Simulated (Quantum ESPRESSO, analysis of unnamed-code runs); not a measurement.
## Vibrations at H_i in LaOF (P4/nmm) from displaced atoms (Quantum ESPRESSO)

Aim: the highest vibrational modes at H_i in LaOF (P4/nmm), charge 0, from forces under small displacements. Model: a cell of 48 host atoms with 1 H put in.

Program: Quantum ESPRESSO 7.5. Level of theory: Quantum ESPRESSO plane-wave DFT, LDA, GBRV 1.5 LDA potentials; relaxation and finite-displacement force constants of a defect supercell. Results are calculated unless marked as measured.

**1. Starting point**

The cell holds 49 atoms: 16 La, 16 O, 16 F and 1 H. Cell: a = 8.010 Å, b = 8.010 Å, c = 11.430 Å, α = 90.0°, β = 90.0°, γ = 90.0°. It derives from LaOF. Nearest the centre at fractional (0.375, 0.500, 0.804): H49 at 0.04 Å, O45 at 1.19 Å, La19 at 1.21 Å, O22 at 2.30 Å, O10 at 2.32 Å, F42 at 2.46 Å, La32 at 2.89 Å, La44 at 2.91 Å.

The host's cell was relaxed beforehand at this level; the supercell's shortest repeat is 8.0 Å, and it is sampled at the zone centre.

**2. Relaxation**

Harmonic modes want a structure without forces; the start is slightly displaced and has no symmetry.

File pw.in:

```
&CONTROL
  calculation = 'relax'
  prefix = 'pwscf'
  outdir = './tmp'
  pseudo_dir = './pseudo'
  tprnfor = .true.
  disk_io = 'low'
  nstep = 90
  forc_conv_thr = 0.00047
  etot_conv_thr = 0.0001
/
&SYSTEM
  ibrav = 0
  A = 8.00967598
  nat = 49
  ntyp = 4
  ecutwfc = 45
  ecutrho = 360
  nbnd = 201
  occupations = 'smearing'
  smearing = 'fd'
  degauss = 0.00073499
  nspin = 2
  starting_magnetization(1) = 0.0455
  starting_magnetization(2) = 0.0833
  starting_magnetization(3) = 0.0714
  starting_magnetization(4) = 0.5
  tot_magnetization = 1
  nosym = .true.
/
&ELECTRONS
  conv_thr = 5d-08
  electron_maxstep = 100
  mixing_beta = 0.3
/
&IONS
  ion_dynamics = 'bfgs'
/
ATOMIC_SPECIES
La   138.9055 la_lda_v1.uspp.F.UPF
O     15.9990 o_lda_v1.2.uspp.F.UPF
F     18.9984 f_lda_v1.4.uspp.F.UPF
H      1.0080 h_lda_v1.4.uspp.F.UPF
CELL_PARAMETERS alat
   0.9999999996    0.0000000000    0.0000000000
   0.0000000000    0.9999999996    0.0000000000
   0.0000000000    0.0000000000    1.4270707491
ATOMIC_POSITIONS alat
La     0.2509285439   -0.0005487634    0.5119093020
La     0.0014091312    0.2506306739    0.2017094019
O      0.0007843075    0.0021601372    0.3584918419
O      0.2509909404    0.2502011656    0.3591598233
F      0.2501983817    0.2469834963   -0.0002936247
F      0.0004847774    0.0028633373   -0.0014341261
La     0.2503790538   -0.0013477324    1.2230103679
La     0.0021703684    0.2491380943    0.9152756569
O     -0.0008980722    0.0011986040    1.0694770877
O      0.2484134286    0.2508678076    1.0702564015
F      0.2496258916    0.2471392852    0.7127145866
F      0.0027560586    0.0031971773    0.7148626806
La     0.2469895821    0.5023973906    0.5090598642
La     0.0008094585    0.7508353154    0.2035751060
O     -0.0020346955    0.4974457080    0.3556367991
O      0.2491552907    0.7493766528    0.3528942511
F      0.2520383889    0.7482927217    0.0001411147
F      0.0008061724    0.5006508136    0.0018299385
La     0.2471641114    0.5044531419    1.2265946049
La    -0.0007530584    0.7489170280    0.9138112132
O     -0.0021164040    0.5002072638    1.0689824651
O      0.2503490370    0.7488235639    1.0756747079
F      0.2528799912    0.7461743901    0.7170643720
F     -0.0010144379    0.5034246082    0.7110824111
La     0.7494976186   -0.0006973241    0.5126889582
La     0.5007329273    0.2506424838    0.2007635453
O      0.5003491736    0.0022126729    0.3583139010
O      0.7504124614    0.2512687314    0.3595207976
F      0.7475376912    0.2502713333    0.0018086453
F      0.4992051774   -0.0003356328   -0.0000152911
La     0.7496316441    0.0024832844    1.2244166205
La     0.4951396073    0.2513210750    0.9141973787
O      0.4981067687   -0.0010738626    1.0726662775
O      0.7499976954    0.2480863731    1.0694025858
F      0.7476462110    0.2503308014    0.7149804454
F      0.5011850094   -0.0023431490    0.7142193321
La     0.7503709435    0.5020019195    0.5138786166
La     0.4987454686    0.7500932542    0.2017529739
O      0.4979498179    0.5026460617    0.3588614313
O      0.7530029051    0.7471113083    0.3561098614
F      0.7496720364    0.7524286900    0.0024207084
F      0.4983762127    0.4994161784    0.0012999842
La     0.7518728528    0.4992990360    1.2255807026
La     0.4993711246    0.7511448700    0.9152916858
O      0.5018680068    0.4962397214    1.0709058208
O      0.7515999765    0.7494162742    1.0679999299
F      0.7499786292    0.7517865664    0.7145348715
F      0.4963118147    0.4998862920    0.7131672533
H      0.3793852371    0.4994472197    1.1448273143
K_POINTS gamma
```

On the command line:

```console
OMP_NUM_THREADS=1 mpirun -n 4 pw.x -in pw.in > pw.out
```

The log of the run:

```text
[shortened: banners, details of potentials and solvers, and blank lines are left out]
     gamma-point specific algorithms are used
     one sub-group per band group will be used
     scalapack distributed-memory algorithm (size of sub-group:  2*  2 procs)
     bravais-lattice index     =            0
     lattice parameter (alat)  =      15.1361  a.u.
     unit-cell volume          =    4948.6524 (a.u.)^3
     number of atoms/cell      =           49
     number of atomic types    =            4
     number of electrons       =       385.00 (up: 193.00, down: 192.00)
     number of Kohn-Sham states=          201
     kinetic-energy cutoff     =      45.0000  Ry
     charge density cutoff     =     360.0000  Ry
     scf convergence threshold =      5.0E-08
     mixing beta               =       0.3000
     number of iterations used =            8  plain     mixing
     energy convergence thresh.=      1.0E-04
     force convergence thresh. =      4.7E-04
     Exchange-correlation=  SLA  PZ   NOGX NOGC
                           (   1   1   0   0   0   0   0)
     nstep                     =           90
     crystal axes: (cart. coord. in units of alat)
               a(1) = (   1.000000   0.000000   0.000000 )
               a(2) = (   0.000000   1.000000   0.000000 )
               a(3) = (   0.000000   0.000000   1.427071 )
     PseudoPot. # 1 for La read from file:
     la_lda_v1.uspp.F.UPF
     Pseudo is Ultrasoft + core correction, Zval = 11.0
[...]
PseudoPot. # 2 for O  read from file:
     o_lda_v1.2.uspp.F.UPF
     Pseudo is Ultrasoft + core correction, Zval =  6.0
[...]
PseudoPot. # 3 for F  read from file:
     f_lda_v1.4.uspp.F.UPF
     Pseudo is Ultrasoft, Zval =  7.0
     PseudoPot. # 4 for H  read from file:
     h_lda_v1.4.uspp.F.UPF
     Pseudo is Ultrasoft, Zval =  1.0
     atomic species   valence    mass     pseudopotential
     La               11.00   138.90550     La( 1.00)
     O                 6.00    15.99900     O ( 1.00)
     F                 7.00    18.99840     F ( 1.00)
     H                 1.00     1.00800     H ( 1.00)
     Starting magnetic structure
     atomic species   magnetization
     La              0.045
     O               0.083
     F               0.071
     H               0.500
     No symmetry found
     site n.     atom                  positions (alat units)
         1        La     tau(   1) = (   0.2509285  -0.0005488   0.5119093  )
         2        La     tau(   2) = (   0.0014091   0.2506307   0.2017094  )
         3        O      tau(   3) = (   0.0007843   0.0021601   0.3584918  )
         4        O      tau(   4) = (   0.2509909   0.2502012   0.3591598  )
[...]
number of k points=     1  Fermi-Dirac smearing, width (Ry)=  0.0007
                       cart. coord. in units 2pi/alat
        k(    1) = (   0.0000000   0.0000000   0.0000000), wk =   1.0000000
     Dense  grid:   285512 G-vectors     FFT dimensions: (  96,  96, 135)
     Smooth grid:   100895 G-vectors     FFT dimensions: (  72,  72,  96)
     Check: negative core charge=   -0.000002
     Generating pointlists ...
     new r_m :   0.0642 (alat units)  0.9711 (a.u.) for type    1
     new r_m :   0.0590 (alat units)  0.8934 (a.u.) for type    2
     new r_m :   0.1268 (alat units)  1.9199 (a.u.) for type    3
     new r_m :   0.0590 (alat units)  0.8934 (a.u.) for type    4
     starting charge     384.5415, renormalised to     385.0000
     Self-consistent Calculation
     iteration #  1     ecut=    45.00 Ry     beta= 0.30
     total energy              =   -2935.42112139 Ry
     estimated scf accuracy    <      14.04429767 Ry
     total magnetization       =     1.00 Bohr mag/cell
     absolute magnetization    =     3.26 Bohr mag/cell
     iteration #  2     ecut=    45.00 Ry     beta= 0.30
     total energy              =   -2937.79806194 Ry
     estimated scf accuracy    <       0.80768614 Ry
     total magnetization       =     1.00 Bohr mag/cell
[...]
c_bands:  2 eigenvalues not converged
[...]
c_bands:  4 eigenvalues not converged
     c_bands:  1 eigenvalues not converged
[...]
c_bands:  2 eigenvalues not converged
     c_bands:  1 eigenvalues not converged
[...]
c_bands:  1 eigenvalues not converged
[...]
[... 362 further cycles ...]
[...]
iteration #  6     ecut=    45.00 Ry     beta= 0.30
     total energy              =   -2938.69242212 Ry
     estimated scf accuracy    <          1.5E-09 Ry
     total magnetization       =     1.00 Bohr mag/cell
     absolute magnetization    =     1.02 Bohr mag/cell
     iteration #  7     ecut=    45.00 Ry     beta= 0.30
     Magnetic moment per site  (integrated on atomic sphere of radius R)
     atom   1 (R=0.064)  charge=  0.7185  magn=  0.0003
     atom   2 (R=0.064)  charge=  0.7188  magn=  0.0008
     atom   3 (R=0.047)  charge=  1.6652  magn=  0.0001
     atom   4 (R=0.047)  charge=  1.6628  magn=  0.0001
[...]
End of self-consistent calculation
 ------ SPIN UP ------------
          k = 0.0000 0.0000 0.0000 ( 12586 PWs)   bands (ev):
[...]
k = 0.0000 0.0000 0.0000 ( 12586 PWs)   bands (ev):
   -21.0753 -20.9789 -20.8688 -20.8425 -20.8297 -20.7660 -20.7584 -20.7256
   -20.6952 -20.6919 -20.6874 -20.6323 -20.6189 -20.6028 -20.5823 -20.5486
   -13.7334 -13.6976 -13.6180 -13.5695 -13.3187 -13.2671 -13.2416 -13.2240
   -13.2094 -13.1596 -13.1522 -13.1221 -13.1161 -13.0969 -12.9167 -12.8741
[...]
13.6635
     the spin up/dw Fermi energies are    13.0467    9.3947 ev
!    total energy              =   -2938.69242212 Ry
     estimated scf accuracy    <          3.5E-10 Ry
     smearing contrib. (-TS)   =      -0.00000000 Ry
     internal energy E=F+TS    =   -2938.69242212 Ry
     The total energy is F=E-TS. E is the sum of the following terms:
     one-electron contribution =    -517.41055044 Ry
     hartree contribution      =     513.69067670 Ry
     xc contribution           =   -1048.97390648 Ry
     ewald contribution        =   -1885.99864191 Ry
     total magnetization       =     1.00 Bohr mag/cell
     absolute magnetization    =     1.02 Bohr mag/cell
     convergence has been achieved in   7 iterations
     Forces acting on atoms (cartesian axes, Ry/au):
     atom    1 type  1   force =     0.00026575   -0.00006216   -0.00004853
     atom    2 type  1   force =     0.00017128    0.00019191    0.00012809
     atom    3 type  2   force =     0.00006626    0.00034026    0.00010160
     atom    4 type  2   force =     0.00012518   -0.00011191   -0.00002342
[...]
Total force =     0.001895     Total SCF correction =     0.000066
     Energy error            =      9.0E-06 Ry
     Gradient error          =      5.3E-04 Ry/Bohr
     number of scf cycles    =  44
     number of bfgs steps    =  43
     energy             old  =   -2938.6924131175 Ry
     energy             new  =   -2938.6924221232 Ry
     CASE: energy            _new < energy            _old
     new trust radius        =       0.0023784800 bohr
     new conv_thr            =       0.0000000005 Ry
ATOMIC_POSITIONS (alat)
La               0.2477704734       -0.0004448594        0.5127004221
La              -0.0019771484        0.2511892562        0.2049941952
O               -0.0008137048        0.0001761256        0.3577489077
O                0.2489829276        0.2514349225        0.3594007019
[...]
Check: negative core charge=   -0.000002
     Generating pointlists ...
     Self-consistent Calculation
     iteration #  1     ecut=    45.00 Ry     beta= 0.30
     total energy              =   -2938.69242871 Ry
     estimated scf accuracy    <       0.00000517 Ry
     total magnetization       =     1.00 Bohr mag/cell
     absolute magnetization    =     1.02 Bohr mag/cell
     iteration #  2     ecut=    45.00 Ry     beta= 0.30
     total energy              =   -2938.69242855 Ry
     estimated scf accuracy    <       0.00000125 Ry
     total magnetization       =     1.00 Bohr mag/cell
[...]
iteration #  6     ecut=    45.00 Ry     beta= 0.30
     total energy              =   -2938.69242864 Ry
     estimated scf accuracy    <          9.6E-10 Ry
     total magnetization       =     1.00 Bohr mag/cell
     absolute magnetization    =     1.02 Bohr mag/cell
     iteration #  7     ecut=    45.00 Ry     beta= 0.30
     Magnetic moment per site  (integrated on atomic sphere of radius R)
     atom   1 (R=0.064)  charge=  0.7185  magn=  0.0003
     atom   2 (R=0.064)  charge=  0.7188  magn=  0.0008
     atom   3 (R=0.047)  charge=  1.6651  magn=  0.0001
     atom   4 (R=0.047)  charge=  1.6629  magn=  0.0001
[...]
End of self-consistent calculation
 ------ SPIN UP ------------
          k = 0.0000 0.0000 0.0000 ( 12586 PWs)   bands (ev):
   -21.0870 -21.0077 -20.8904 -20.8558 -20.8464 -20.7820 -20.7750 -20.7364
   -20.7024 -20.6922 -20.6914 -20.6415 -20.6191 -20.6068 -20.6045 -20.5518
   -13.7551 -13.6978 -13.6391 -13.5725 -13.3206 -13.2824 -13.2435 -13.2302
   -13.2210 -13.1608 -13.1544 -13.1266 -13.1179 -13.1007 -12.9175 -12.8795
[...]
13.6531
 ------ SPIN DOWN ----------
          k = 0.0000 0.0000 0.0000 ( 12586 PWs)   bands (ev):
   -21.0749 -20.9790 -20.8688 -20.8423 -20.8289 -20.7662 -20.7582 -20.7260
   -20.6952 -20.6918 -20.6877 -20.6330 -20.6187 -20.6029 -20.5830 -20.5486
   -13.7337 -13.6964 -13.6186 -13.5715 -13.3188 -13.2674 -13.2423 -13.2253
   -13.2097 -13.1603 -13.1502 -13.1217 -13.1153 -13.0955 -12.9172 -12.8728
[...]
13.6636
     the spin up/dw Fermi energies are    13.0468    9.3948 ev
!    total energy              =   -2938.69242864 Ry
     estimated scf accuracy    <          1.1E-10 Ry
     smearing contrib. (-TS)   =      -0.00000000 Ry
     internal energy E=F+TS    =   -2938.69242864 Ry
     The total energy is F=E-TS. E is the sum of the following terms:
     one-electron contribution =    -517.40745331 Ry
     hartree contribution      =     513.68910007 Ry
     xc contribution           =   -1048.97372202 Ry
     ewald contribution        =   -1886.00035339 Ry
     total magnetization       =     1.00 Bohr mag/cell
     absolute magnetization    =     1.02 Bohr mag/cell
     convergence has been achieved in   7 iterations
     Forces acting on atoms (cartesian axes, Ry/au):
     atom    1 type  1   force =     0.00022377   -0.00003475    0.00006734
     atom    2 type  1   force =     0.00016681    0.00015534   -0.00000552
     atom    3 type  2   force =     0.00014864    0.00005431   -0.00007262
     atom    4 type  2   force =     0.00008052   -0.00004714    0.00001378
[...]
Total force =     0.001554     Total SCF correction =     0.000032
     Energy error            =      6.5E-06 Ry
     Gradient error          =      3.8E-04 Ry/Bohr
     bfgs converged in  45 scf cycles and  44 bfgs steps
     (criteria: energy <  1.0E-04 Ry, force <  4.7E-04 Ry/Bohr)
     End of BFGS Geometry Optimization
     Final energy             =   -2938.6924286422 Ry
Begin final coordinates
ATOMIC_POSITIONS (alat)
La               0.2477704734       -0.0004448594        0.5127004221
La              -0.0019771484        0.2511892562        0.2049941952
O               -0.0008137048        0.0001761256        0.3577489077
O                0.2489829276        0.2514349225        0.3594007019
[...]
End final coordinates
   JOB DONE.
```

Elapsed: 39 min, on 4 MPI ranks of Intel Xeon 6975P-C (Granite Rapids), shared host; peak memory 3.4 GiB; 2.6 h of CPU time.

(Part 1 of 2 ends here.)

[Logs are printed without paths, hosts, clocks, repeated set-up lines and the standing remarks that a program may print on its own settings, such as how far it seeks lower states.]

[Hosts, paths, dates, database ids (printed as entryN), source tags and the programs' standing remarks are cut or masked in the printed files.]
